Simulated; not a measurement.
A series of runs on BaTiO3 (R3m).

Symmetry: R3m, No. 160, trigonal system. Conventional cell: a = 5.655 Å, b = 5.655 Å, c = 6.955 Å, α = 90.00°, β = 90.00°, γ = 120.00°. Nearest to Ba lie 12 O at 2.79 to 2.89 Å. Nearest to Ti lie 6 O at 1.87 to 2.14 Å. Nearest to O lie 2 Ti at 1.87 to 2.14 Å and 4 Ba at 2.79 to 2.89 Å. Farther neighbours and most contacts between anions are not listed.

```yaml
crystal:
  lattice:
    - [2.82737, 1.63238, 2.31839]
    - [-2.82737, 1.63238, 2.31839]
    - [0.00000, -3.26476, 2.31839]
  atoms:
    - { symbol: Ba, position: [0.00000, 0.00000, 0.00000] }
    - { symbol: Ti, position: [0.48450, 0.48450, 0.48450] }
    - { symbol: O, position: [0.50860, 0.50860, 0.01750] }
    - { symbol: O, position: [0.01750, 0.50860, 0.50860] }
    - { symbol: O, position: [0.50860, 0.01750, 0.50860] }
```

The cell and positions come from the Crystallography Open Database and are kept as given unless a step says otherwise. Spin-orbit coupling is left out unless a run names it.

Gaps on one mesh (4×4×4 mesh, 267 empty bands, screening to 150 eV, PAW set soft_1 files) as the start is changed. Program: an electronic-structure code.

| run | U (eV) | start gap (eV) | G0W0 gap (eV) |
| --- | --- | --- | --- |
| LDA | 0 | 2.354 | 4.097 |
| LDA+U(Ti-d,4) | 4 | 2.731 | 3.837 |
| LDA+U(Ti-d,8) | 8 | 3.273 | 3.544 |

Question: Fit the last column against U by a straight line and predict the withheld run, LDA+U(Ti-d,1) (U = 1). How good is the prediction?

Least squares: the means are x = 4 and y = 3.826 eV; Σ(x − x̄)(y − ȳ) = -2.211 and Σ(x − x̄)² = 32, so the slope is -0.06909.

G0W0: 4.102 −0.0691 x eV, with an r.m.s. residual of 0.008 eV. It predicts 4.033 eV; the run gave 4.036 eV, a miss of +0.003 eV, 1 % of the range of the series. The prediction is good.

The slopes are 0.115 (start) and -0.069 (G0W0) eV per unit.

Limits: not at the basis limit; no spin-orbit coupling; coarse k mesh.

Wall times in the study that this comes from, which may hold more runs than are used here (G0W0, BaTiO3, 5 atoms, k-mesh 4×4×4, cutoff 420 eV, 267 empty bands, screening cutoff 150 eV, contour deformation), all on 1 × NVIDIA H100 80GB HBM3 (shared by up to 3 runs) with 4 threads of AMD EPYC 7R13 (Zen 3), shared host:

| level | runs | wall time |
| --- | --- | --- |
| LDA | 1 | 13 s |
| LDA+U | 3 | 8.5 to 12 s each |

[Paths, hosts, dates, memory and timing lines, banners, echoed tables and standing remarks are left out of the program output.]

[Logs are printed without paths, hosts, clocks, repeated set-up lines and the standing remarks that a program may print on its own settings, such as how far it seeks lower states.]

[Runs of the session that timed out or met a known fault of the program may be left out.]

[Cells called generated may have been cut or substituted from an entry of the Crystallography Open Database or the Materials Project.]

[Hosts, paths, dates, database ids (printed as entryN), source tags and the programs' standing remarks are cut or masked in the printed files.]
